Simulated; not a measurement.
# The valence band of Tm as photoemission sees it, part 3 of 3

Wanted: projected DOS of Tm, weighted into photoemission and X-ray emission spectra, at several levels of theory.

DFT, PBE, plane-wave PAW, default files, scalar-relativistic (the session's first sound run).

So far, absolute magnetization (μB): step 2 (self-consistent run, DOS and bands, PBE) 2.87; step 3 (with spin–orbit coupling, PBE spin-orbit) 2.35.

In doubt: a part-filled 4f shell, where there is one, can sit in one of many states, so energies may not be the lowest and differences between runs may mislead; derivatives with an open 4f shell can jump between states, which bears on forces and vibrations.

**5. With a Hubbard U**

This step: DFT, PBE+U, plane-wave PAW, default files, scalar-relativistic.

Semilocal functionals spread d and f electrons too much; a Hubbard U localises them.

File input.yaml:

```yaml
crystal:
  lattice:
    - [3.5375, 0.0, 0.0]
    - [-1.76875, 3.0635648659, 0.0]
    - [0.0, 0.0, 5.5546]
  atoms:
    - { symbol: Tm, position: [0.6666666667, 0.3333333333, 0.75], spin: 2.0 }
    - { symbol: Tm, position: [0.3333333333, 0.6666666667, 0.25], spin: 2.0 }
magnetization:
  spin_polarized: true
kpoints:
  mp_grid: { grid: [12, 12, 8] }
  band_path:
    path:
      - [[0.0, 0.0, 0.0], [0.5, 0.0, 0.0], [0.333333, 0.333333, 0.0], [0.0, 0.0, 0.0], [0.0, 0.0, 0.5], [0.5, 0.0, 0.5], [0.333333, 0.333333, 0.5], [0.0, 0.0, 0.5]]
      - [[0.5, 0.0, 0.5], [0.5, 0.0, 0.0]]
      - [[0.333333, 0.333333, 0.5], [0.333333, 0.333333, 0.0]]
    npoints: 10
scf:
  occupations: { method: fermi_dirac, width: 0.05 }
  n_extra_bands: 8
hamiltonian:
  xc: pbe
  pseudopotentials: { kind: paw }
  hubbard: [{ species: Tm, l: f, u_eff: 6 }]
output:
  forces: true
  stress: true
  dos:
    projected: true
    de: 0.05
    e_range: [-30, 12]
    nscf_kmesh: { grid: [24, 24, 12] }
  fatbands: true
```

The run is started by

```
$ dft run input.yaml --threads 2 --pin off --max-ram 4096MiB --backend cpu --events-out ev --progress --plain --runs-dir out
```

Numbers of over 12 decimals in the logs are rounded to 6 here.

The log of the run:

```text
[...]
Crystal: 2 atoms, lattice volume = 60.197 Å³
Basis set: ecut = 420 eV, 1141 PW (Γ), exchange–correlation on 48×48×80 points (8 copies of the dense FFT grid, shifted against one another)
Bands: 31, of which v1, the nominal top of the filled ones, is band 23 counted from 1 (22 counted from 0)
Symmetry: 24 space group operations
[...]
k-points: 95 of 1152
[...]
SCF iter   1: F=—  HF=-25819.986406 eV  |F-HF|=—  |Δ(HF+E_count)|=         —  Δρ=6.31e-2 (↑6.31e-2 ↓3.99e-2)  dr2=4.11e0  dr2_m=7.75e-2  M=3.827 μB ∫|m|=3.827 μB  β_m=0.30  ethr=3.10e-3  ⟨swp⟩=5.5  Hψ=25894  notcnv=0  defer=20
[...]
SCF iter  20: F=—  HF=-25821.916327 eV  |F-HF|=—  |Δ(HF+E_count)|=   3.29e-3  Δρ=2.00e-3 (↑1.06e-3 ↓2.00e-3)  dr2=3.27e-4  dr2_m=1.29e-3  M=2.126 μB ∫|m|=2.128 μB  β_m=0.97  ethr=2.88e-9  ⟨swp⟩=4.3  Hψ=21633  notcnv=0
Symmetry: 4 space group operations
k-points: 215 of 1152 (time reversal used)
[...]
SCF iter   1: F=—  HF=-25821.927721 eV  |F-HF|=—  |Δ(HF+E_count)|=         —  Δρ=2.06e-2 (↑1.01e-3 ↓2.06e-2)  dr2=3.87e-2  dr2_m=6.03e-2  M=2.124 μB ∫|m|=2.196 μB  ethr=2.17e-6  ⟨swp⟩=8.7  Hψ=90858  notcnv=0  defer=246
[...]
SCF iter  11: F=-25821.943080 eV  HF=-25821.943080 eV  |F-HF|=1.96e-9  |Δ(HF+E_count)|=   1.13e-6  Δρ=5.59e-6 (↑3.78e-6 ↓5.59e-6)  dr2=2.43e-8  dr2_m=5.30e-9  M=2.133 μB ∫|m|=2.238 μB  ethr=9.19e-11  ⟨swp⟩=6.8  Hψ=86567  notcnv=0
SCF 1 converged in 11 iterations: F = -25821.943080 eV  dr2 = 2.43e-8
[...]
SCF converged after 31 iterations (20 of them in the search for the orbital order of the open f shells)
Magnetization: 2.1325 μB (24.0663 up, 21.9337 down)
Absolute magnetization: 2.2090 μB (∫|ρ↑−ρ↓|, with the PAW one-centre terms)
[...]
Per-site moments (μB) at R_I (Å): [(1.041813, 1.422060), (1.041813, 1.422060)]
Free energy (F): -25821.943080 eV
[...]
Internal energy: -25821.927756 eV  (E = F + TS)
E sigma→0 (E₀):  -25821.935418 eV
Entropy (-TS):   -0.015324 eV (-7.662 meV/atom)
Fermi energy:    12.429087 eV
[...]
--- Forces (eV/Å), atoms counted from 1 ---
  atom   1  Tm     0.00012704    -0.00026079     0.00000000
  atom   2  Tm     0.00012704     0.00026079     0.00000000
  max |Σ_I F_I| component: 2.54e-4 eV/Å
--- Stress (GPa, compression-positive) ---
        6.643273       0.000000       0.000000
        0.000000       6.607279       0.000000
        0.000000       0.000000      10.466361
  P = ⅓ Tr σ = 7.9056 GPa (79.056 kbar)
--- Band table (eV; the first three rows and the last of 430) ---
  k-point 0 ↑: bands = [... 19 lower, 10.2484, 10.2658, 10.3459, 10.3664, 10.8055, 13.8556, 15.5141, 15.5248, ... 4 higher]
  k-point 1 ↑: bands = [... 19 lower, 10.2524, 10.2678, 10.3469, 10.3661, 10.6690, 13.8352, 15.4358, 15.4457, ... 4 higher]
  k-point 2 ↑: bands = [... 19 lower, 10.2287, 10.2710, 10.2952, 10.3495, 10.3650, 13.8783, 15.3233, 15.3321, ... 4 higher]
  k-point 214 ↓: bands = [... 19 lower, 11.0831, 11.6588, 11.6588, 13.4141, 13.4141, 14.0615, 14.0615, 16.5926, ... 4 higher]
Occupation matrices written to <dir>
```

The job ended after 13 min (2 threads of Arm Neoverse V1, shared host; peak memory 2.6 GiB).

This step gave:

- free energy: -25821.9431 eV
- energy at zero smearing: -25821.9354 eV
- smearing term TS: 0.01532 eV
- Fermi energy: 12.43 eV
- magnetization: 2.133 μB
- absolute magnetization: 2.209 μB
- site moments: 1.042, 1.042 μB
- symmetry operations: 4
- pressure: 7.906 GPa
- share of occupied states in no projected shell: 6.00e-4 of the occupied states in the window
- DOS at the Fermi level: 1.782 states/eV/cell

Electronic bands along the path, in eV, zero at the Fermi level; # counts the bands kept:

| point | up #15 | up #16 | up #17 | up #18 | down #13 | down #14 | down #15 | down #16 |
| --- | --- | --- | --- | --- | --- | --- | --- | --- |
| Γ | -2.06 | -1.62 | 1.43 | 3.09 | -1.35 | -1.32 | 1.65 | 3.18 |
| halfway | -2.10 | -0.37 | 0.49 | 1.29 | -1.35 | -0.36 | 0.69 | 1.38 |
| M | -1.50 | -0.73 | -0.28 | 0.49 | -1.26 | -0.63 | -0.10 | 0.56 |
| halfway | -1.05 | -0.34 | -0.19 | 0.33 | -0.94 | -0.22 | -0.02 | 0.38 |
| K | -0.16 | -0.15 | -0.11 | 0.03 | -0.11 | -0.11 | 0.06 | 0.17 |
| halfway | -2.11 | 0.02 | 0.35 | 0.94 | -1.34 | 0.02 | 0.54 | 1.04 |
| Γ | -2.06 | -1.62 | 1.43 | 3.09 | -1.35 | -1.32 | 1.65 | 3.18 |
| halfway | -2.08 | -2.06 | 1.45 | 2.90 | -1.35 | -1.32 | 1.59 | 3.00 |
| A | -2.07 | -2.07 | 2.08 | 2.08 | -1.33 | -1.33 | 2.13 | 2.13 |
| halfway | -2.13 | -2.12 | 1.29 | 1.32 | -1.38 | -1.37 | 1.39 | 1.39 |
| L | -1.45 | -1.42 | 0.89 | 0.92 | -1.23 | -1.22 | 0.96 | 0.97 |
| halfway | -0.95 | -0.91 | 1.07 | 1.09 | -0.80 | -0.77 | 1.14 | 1.14 |
| H | 0.17 | 0.17 | 0.21 | 0.21 | 0.26 | 0.26 | 0.36 | 0.36 |
| halfway | -2.00 | -1.94 | 1.18 | 1.22 | -1.37 | -1.36 | 1.28 | 1.29 |
| A | -2.07 | -2.07 | 2.08 | 2.08 | -1.33 | -1.33 | 2.13 | 2.13 |
| jump to L | -1.45 | -1.42 | 0.89 | 0.92 | -1.23 | -1.22 | 0.96 | 0.97 |
| halfway | -1.65 | -0.90 | 0.32 | 0.54 | -1.34 | -0.75 | 0.46 | 0.58 |
| M | -1.50 | -0.73 | -0.28 | 0.49 | -1.26 | -0.63 | -0.10 | 0.56 |
| jump to H | 0.17 | 0.17 | 0.21 | 0.21 | 0.26 | 0.26 | 0.36 | 0.36 |
| halfway | -0.01 | -0.01 | 0.03 | 0.11 | 0.05 | 0.06 | 0.20 | 0.24 |
| K | -0.16 | -0.15 | -0.11 | 0.03 | -0.11 | -0.11 | 0.06 | 0.17 |

Of the projections kept (Tm s, Tm d, Tm f, not projected), the largest for each band there; the rest of the weight can lie on other orbitals:

| point | up #15 | up #16 | up #17 | up #18 | down #13 | down #14 | down #15 | down #16 |
| --- | --- | --- | --- | --- | --- | --- | --- | --- |
| Γ | Tm f 1.00 | Tm d 0.80 | not projected 0.99 | Tm d 1.00 | Tm f 1.00 | Tm f 1.00 | not projected 0.98 | Tm d 1.00 |
| M | Tm d 0.71 | Tm d 0.87 | Tm d 0.97 | Tm d 0.69 | Tm f 0.61 | Tm d 0.87 | Tm d 0.97 | Tm d 0.67 |
| K | Tm d 0.84 | Tm d 0.84 | Tm d 0.99 | Tm d 0.93 | Tm d 0.84 | Tm d 0.84 | Tm d 0.98 | Tm d 0.93 |
| Γ | Tm f 1.00 | Tm d 0.80 | not projected 0.99 | Tm d 1.00 | Tm f 1.00 | Tm f 1.00 | not projected 0.98 | Tm d 1.00 |
| A | Tm f 1.00 | Tm f 1.00 | Tm d 0.62 | Tm d 0.62 | Tm f 1.00 | Tm f 1.00 | Tm d 0.60 | Tm d 0.60 |
| L | Tm d 0.85 | Tm d 0.85 | Tm d 0.84 | Tm d 0.83 | Tm d 0.53 | Tm d 0.47 | Tm d 0.84 | Tm d 0.84 |

The DOS has structure finer than the step of the table below, so its rows give means over 1 eV, whole bins alone (the curve runs from -24.6 to 3.83 eV). Peaks (eV: height): total -22.5: 21.4, -2.2: 36.7, -1.9: 35.9, -1.4: 31.3; Tm 4f -3.5: 10.3, -2.2: 35.8, -1.9: 34.8, -1.4: 29.9; Tm 5d -22.6: 0.452, 1.0: 3.24, 2.2: 3.25, 3.4: 2.89; Tm 6s -2.0: 0.357, -1.6: 0.383, 2.2: 0.329, 2.8: 0.268; Tm 6p* 1.0: 0.236, 2.2: 0.426.

* holds the states left over by the projection beside any projected weight of its own. Table of DOS by E, zero at the Fermi level; means over each step; values in states/eV/cell:

| E (eV) | total | Tm 4f | Tm 5d | Tm 6s | Tm 6p* | Tm 5p |
| --- | --- | --- | --- | --- | --- | --- |
| -24 | 0 | 0 | 0 | 0 | 0 | 0 |
| -23 | 5.48 | 0.00194 | 0.136 | 0.0339 | 0 | 5.31 |
| -22 | 6.52 | 0.00196 | 0.0688 | 0.0148 | 0 | 6.43 |
| -21 | 0 | 0 | 0 | 0 | 0 | 0 |
| -20 | 0 | 0 | 0 | 0 | 0 | 0 |
| -19 | 0 | 0 | 0 | 0 | 0 | 0 |
| -18 | 0 | 0 | 0 | 0 | 0 | 0 |
| -17 | 0 | 0 | 0 | 0 | 0 | 0 |
| -16 | 0 | 0 | 0 | 0 | 0 | 0 |
| -15 | 0 | 0 | 0 | 0 | 0 | 0 |
| -14 | 0 | 0 | 0 | 0 | 0 | 0 |
| -13 | 0 | 0 | 0 | 0 | 0 | 0 |
| -12 | 0 | 0 | 0 | 0 | 0 | 0 |
| -11 | 0 | 0 | 0 | 0 | 0 | 0 |
| -10 | 0 | 0 | 0 | 0 | 0 | 0 |
| -9 | 0 | 0 | 0 | 0 | 0 | 0 |
| -8 | 0 | 0 | 0 | 0 | 0 | 0 |
| -7 | 0 | 0 | 0 | 0 | 0 | 0 |
| -6 | 0 | 0 | 0 | 0 | 0 | 0 |
| -5 | 0.0847 | 0 | 0.00409 | 0.0796 | 0.00104 | 0 |
| -4 | 0.677 | 0.398 | 0.0565 | 0.215 | 0.00784 | 0 |
| -3 | 2.14 | 1.64 | 0.195 | 0.282 | 0.0189 | 0 |
| -2 | 20.1 | 19.0 | 0.667 | 0.332 | 0.0416 | 0 |
| -1 | 6.19 | 4.80 | 1.10 | 0.233 | 0.0472 | 0 |
| 0 | 1.86 | 0.0340 | 1.68 | 0.0846 | 0.0588 | 0 |
| 1 | 2.61 | 0.0407 | 2.30 | 0.121 | 0.151 | 0 |
| 2 | 2.50 | 0.0308 | 2.13 | 0.151 | 0.190 | 0 |
| 3 | 2.90 | 0.0247 | 2.60 | 0.175 | 0.0956 | 0 |

Side by side:

| quantity | this run | base run | difference |
| --- | --- | --- | --- |
| DOS at the Fermi level (states/eV/cell) | 1.7817 | 24.684 | -22.9 |

**6. With r²SCAN**

This step: DFT, r2SCAN, plane-wave PAW, default files, scalar-relativistic.

The run is repeated with r²SCAN on the same cell, to see how much the levels hang on the functional.

input.yaml, as its differences from that of step 5:

```diff
@@ -22,5 +22,4 @@
 hamiltonian:
-  xc: pbe
+  xc: r2scan
   pseudopotentials: { kind: paw }
-  hubbard: [{ species: Tm, l: f, u_eff: 6 }]
 output:
```

The log of the run:

```text
Tm: projections on atomic orbitals take those of the free atom [Kr 4d10] 4f13 5s2 5p6 5d0 6s2, of charge +0.00 (hamiltonian.pseudopotentials.projection_atoms); the dataset's partial waves leave at most 2.0e-4 of an orbital's norm unspanned inside its sphere
scf.n_extra_bands = 8 over 23 filled bands (N_el = 46.0): the run solves 31 bands
Engine: dft, aarch64-unknown-linux-gnu
Pseudopotentials: kind: paw
Pseudopotential: Tm, paw, valence charge 23, recommended cutoff 500 eV (meta_gga), Tm.paw
Functional definition: r2SCAN
  parameter k0 = 0.174
  parameter k1 = 0.065
  parameter a1 = 4.9479
  exchange = r2scan_x(k0 = k0, k1 = k1, a1 = a1)
  correlation = r2scan_c
Crystal: 2 atoms, lattice volume = 60.197 Å³
Basis set: ecut = 500 eV, 1509 PW (Γ), exchange–correlation on 108×108×180 points (64 copies of the dense FFT grid, shifted against one another)
Bands: 31, of which v1, the nominal top of the filled ones, is band 23 counted from 1 (22 counted from 0)
Symmetry: 24 space group operations
Space group: P63/mmc (ITA 194), of the structure as read, at distance tolerance 3.9e-5 Å
Magnetic group: BNS 194.263 (UNI 1493), of the structure as read, at distance tolerance 3.9e-5 Å
k-points: 95 of 1152
Non-local potential: Tm, projectors of the file, l = 0: 3, l = 1: 2, l = 2: 2, l = 3: 3
PAW form: soft (Blöchl's): semilocal exchange-correlation on the pseudo side does not see the compensation charge
PAW frozen core: Tm, regenerated for the run's functional (the file was generated under x = pbe(κ = 0.804, μ = 0.219515), c = pbe(β = 0.066725))
PAW one-centre angular grid: Tm, 2702 points (default); XC on 160 Gauss nodes
Initial density: superposition of atomic densities (chi_scale 0.1, normalization cell)
Starting moments: Σ|m| = 4 μB on 2 of 2 sites
Initial wavefunctions: pseudopotential atomic-orbital guess
Functional: x = r2scan, c = r2scan; τ floored in thin density (d = 2e-4 eV/Å³)
iter 1 solved again at ethr=2.76e-4 eV; its pass at ethr=3.10e-3 eV (dr2=1.27e-1 eV) is discarded
SCF iter   1: F=—  HF=-25843.857298 eV  |F-HF|=—  |Δ(HF+E_count)|=         —  Δρ=1.79e-2 (↑1.79e-2 ↓8.67e-3)  dr2=1.30e-1  dr2_τ=4.79e-3  dr2_m=6.19e-2  M=3.174 μB ∫|m|=3.174 μB  β_m=1.00  ethr=2.76e-4  ⟨swp⟩=2.2  Hψ=38171  notcnv=0
Mixer restart at iter 1: flushing history
preconditioner: auto → Kerker (q_TF=auto, 2.609 Å⁻¹)  [metal: Δε(μ)=0.000 eV  Ē_g=10.283 eV  σ=0.050 eV  W_gap=0.00  n_scr=22 (ndim 8)  ℏωp=31.0 eV  f_vac=0.000  D(μ)=32.88/eV (n_scr^D=988)]
spin=Collinear: Kerker preconditioning applied to the charge; magnetization (m = ρ↑ − ρ↓) channel mixes plain (no charge-response kernel on spin).
SCF iter   2: F=—  HF=-25844.053568 eV  |F-HF|=—  |Δ(HF+E_count)|=         —  Δρ=9.13e-3 (↑7.05e-3 ↓9.13e-3)  dr2=1.01e-1  dr2_τ=5.92e-4  dr2_m=5.06e-3  M=2.895 μB ∫|m|=2.899 μB  β_m=1.00  ethr=2.76e-4  ⟨swp⟩=3.6  Hψ=12968  notcnv=0
Mixer restart at iter 2: flushing history
[...]
Mixer restart at iter 3: flushing history
SCF iter   4: F=—  HF=-25845.591328 eV  |F-HF|=—  |Δ(HF+E_count)|=    1.51e0  Δρ=5.23e-3 (↑5.23e-3 ↓4.36e-3)  dr2=2.39e-2  dr2_τ=9.09e-4  dr2_m=7.39e-3  M=2.826 μB ∫|m|=3.265 μB  β_m=1.00  ethr=1.09e-4  ⟨swp⟩=4.7  Hψ=21236  notcnv=0  defer=115
SCF iter   5: F=—  HF=-25845.556288 eV  |F-HF|=—  |Δ(HF+E_count)|=   3.50e-2  Δρ=6.13e-3 (↑2.90e-3 ↓6.13e-3)  dr2=4.76e-2  dr2_τ=2.31e-4  dr2_m=3.33e-3  M=2.709 μB ∫|m|=3.401 μB  β_m=1.00  ethr=5.20e-5  ⟨swp⟩=4.0  Hψ=17450  notcnv=0  defer=185  κ⁻¹=1.0e0(r=1)
SCF iter   6: F=—  HF=-25845.559689 eV  |F-HF|=—  |Δ(HF+E_count)|=   3.40e-3  Δρ=5.80e-3 (↑2.96e-3 ↓5.80e-3)  dr2=4.51e-2  dr2_τ=1.67e-4  dr2_m=2.90e-3  M=2.681 μB ∫|m|=3.423 μB  β_m=1.00  ethr=5.20e-5  ⟨swp⟩=1.1  Hψ=5912  notcnv=0  defer=185  κ⁻¹=2.0e-3(r=2)
[...]
SCF iter  28: F=—  HF=-25845.623574 eV  |F-HF|=—  |Δ(HF+E_count)|=   1.30e-6  Δρ=2.17e-5 (↑5.30e-6 ↓2.17e-5)  dr2=2.61e-7  dr2_τ=1.02e-9  dr2_m=7.07e-8  M=2.291 μB ∫|m|=3.934 μB  β_m=1.00  ethr=1.90e-9  ⟨swp⟩=2.6  Hψ=11983  notcnv=0  defer=176  κ⁻¹=4.2e-3(r=3)
SCF iter  29: F=—  HF=-25845.623574 eV  |F-HF|=—  |Δ(HF+E_count)|=   7.63e-8  Δρ=1.96e-5 (↑5.05e-6 ↓1.96e-5)  dr2=2.38e-7  dr2_τ=7.07e-10  dr2_m=5.46e-8  M=2.291 μB ∫|m|=3.934 μB  β_m=1.00  ethr=5.67e-10  ⟨swp⟩=1.8  Hψ=7484  notcnv=0  defer=176  κ⁻¹=4.3e-4(r=4)
SCF iter  30: F=—  HF=-25845.623574 eV  |F-HF|=—  |Δ(HF+E_count)|=   1.68e-7  Δρ=1.88e-5 (↑4.36e-6 ↓1.88e-5)  dr2=2.05e-7  dr2_τ=1.15e-9  dr2_m=5.26e-8  M=2.291 μB ∫|m|=3.934 μB  β_m=1.00  ethr=5.18e-10  ⟨swp⟩=2.2  Hψ=8259  notcnv=0  defer=176  κ⁻¹=3.9e-4(r=5)
SCF iter  31: F=—  HF=-25845.623574 eV  |F-HF|=—  |Δ(HF+E_count)|=   3.84e-7  Δρ=1.05e-5 (↑2.37e-6 ↓1.05e-5)  dr2=6.39e-8  dr2_τ=2.43e-9  dr2_m=1.40e-8  M=2.290 μB ∫|m|=3.935 μB  β_m=1.00  ethr=4.46e-10  ⟨swp⟩=3.3  Hψ=14554  notcnv=0  defer=176  κ⁻¹=1.2e-4(r=6)
SCF iter  32: F=—  HF=-25845.623575 eV  |F-HF|=—  |Δ(HF+E_count)|=   1.10e-7  Δρ=5.10e-6 (↑2.68e-6 ↓5.10e-6)  dr2=1.63e-8  dr2_τ=1.25e-10  dr2_m=2.58e-9  M=2.290 μB ∫|m|=3.935 μB  β_m=1.00  ethr=1.39e-10  ⟨swp⟩=3.4  Hψ=14704  notcnv=0  defer=176  κ⁻¹=9.0e-5(r=7)
SCF iter  33: F=—  HF=-25845.623575 eV  |F-HF|=—  |Δ(HF+E_count)|=   4.20e-8  Δρ=3.81e-6 (↑1.64e-6 ↓3.81e-6)  dr2=5.75e-9  dr2_τ=2.26e-10  dr2_m=1.67e-9  M=2.290 μB ∫|m|=3.935 μB  β_m=1.00  ethr=3.54e-11  ⟨swp⟩=3.3  Hψ=13962  notcnv=0  defer=176  κ⁻¹=9.0e-5(r=8)
SCF iter  34: F=—  HF=-25845.623575 eV  |F-HF|=—  |Δ(HF+E_count)|=   2.63e-8  Δρ=2.13e-6 (↑4.58e-7 ↓2.13e-6)  dr2=1.13e-9  dr2_τ=1.43e-10  dr2_m=6.85e-10  M=2.290 μB ∫|m|=3.935 μB  β_m=1.00  ethr=1.25e-11  ⟨swp⟩=3.3  Hψ=14856  notcnv=0  defer=176  κ⁻¹=2.4e-4(r=8)
SCF iter  35: F=-25845.623575 eV  HF=-25845.623575 eV  |F-HF|=2.49e-8  |Δ(HF+E_count)|=   6.80e-9  Δρ=8.87e-6 (↑3.44e-7 ↓8.87e-6)  dr2=2.69e-8  dr2_τ=4.36e-11  dr2_m=1.08e-8  M=2.290 μB ∫|m|=3.935 μB  ethr=2.45e-12  ⟨swp⟩=7.7  Hψ=29976  notcnv=0
SCF 1 converged in 35 iterations: F = -25845.623575 eV  dr2 = 2.69e-8
[...]
Symmetry: 12 space group operations
k-points: 95 of 1152 (time reversal used)
[...]
Starting moments: Σ|m| = 4 μB on 2 of 2 sites; this step starts from the density that it was given
[...]
spin=Collinear: Kerker preconditioning applied to the charge; magnetization (m = ρ↑ − ρ↓) channel mixes plain (no charge-response kernel on spin).
```

It took 3.2 min on 2 threads; peak memory 1.1 GiB.

The run was cut off at the time limit after its SCF cycle had converged; no result of it is taken.

**7. Outcome**

| Item | Value |
| --- | --- |
| least gap on the mesh and the path | under 0.05 eV or none |
| strongest listed peak within 13 eV of the zero, at 1486.7 eV | 1.1 eV binding, mostly Tm 4f |
| strongest listed peak within 13 eV of the zero, at 21.2 eV | 0.5 eV binding, mostly Tm 4f |
| Tm 4f centre of the filled part | -0.92 eV (12.7 states an atom) |
| PBE (6.4 min on 2 threads) | no clear gap, highest Al Kα peak within 13 eV at 1.1 eV (Tm 4f) |
| spin–orbit (13 min on 2 threads) | no clear gap, highest Al Kα peak within 13 eV at 0.7 eV (Tm 4f) |
| +U (13 min on 2 threads) | no clear gap, highest Al Kα peak within 13 eV at 2.2 eV (Tm 4f) |

Tm is without a gap at the base level, and its valence spectrum changes with photon energy as the shells' cross sections do. At 21.2 eV the valence spectrum has its highest listed peaks within 10.8 eV at 0.1 eV (Tm 5d), 0.5 eV (Tm 4f), 1.1 eV (Tm 4f) and 1.6 eV (mixed, Tm 4f leading). At 1486.7 eV the valence spectrum has its highest listed peaks within 13 eV at 0.1 eV (Tm 4f), 0.5 eV (Tm 4f), 1.1 eV (Tm 4f) and 1.6 eV (Tm 4f). The shell named is the one with most of the intensity, cross sections included, not always the one with most states there. At 21.2 eV the area is led by Tm 5d (69 %), at 8047.8 eV by Tm 5p (80 %), a shell that the model's window at 21.2 eV leaves out. These are Kohn–Sham levels; self-energy shifts and satellites are missing. Each run has its own recipe for the spectra (widths, photon energies, in some runs the light), so peak heights and places can differ between runs for that reason too. The state is magnetic, reached from one typed start. Band theory can't give the multiplets or the screened and unscreened peaks that open f shells show in photoemission, so the f part is a rough guide.

[Logs are printed without paths, hosts, clocks, repeated set-up lines and the standing remarks that a program may print on its own settings, such as how far it seeks lower states.]

[Hosts, paths, dates, database ids (printed as entryN), source tags and the programs' standing remarks are cut or masked in the printed files.]

[Maps of the electrostatic potential energy from the program leave out the sawtooth potential of an applied field or a dipole correction, so their vacuum need not be flat; work functions include it.]

[Peak lists hold at most the 14 tallest peaks of each spectrum; further lines can be left out.]
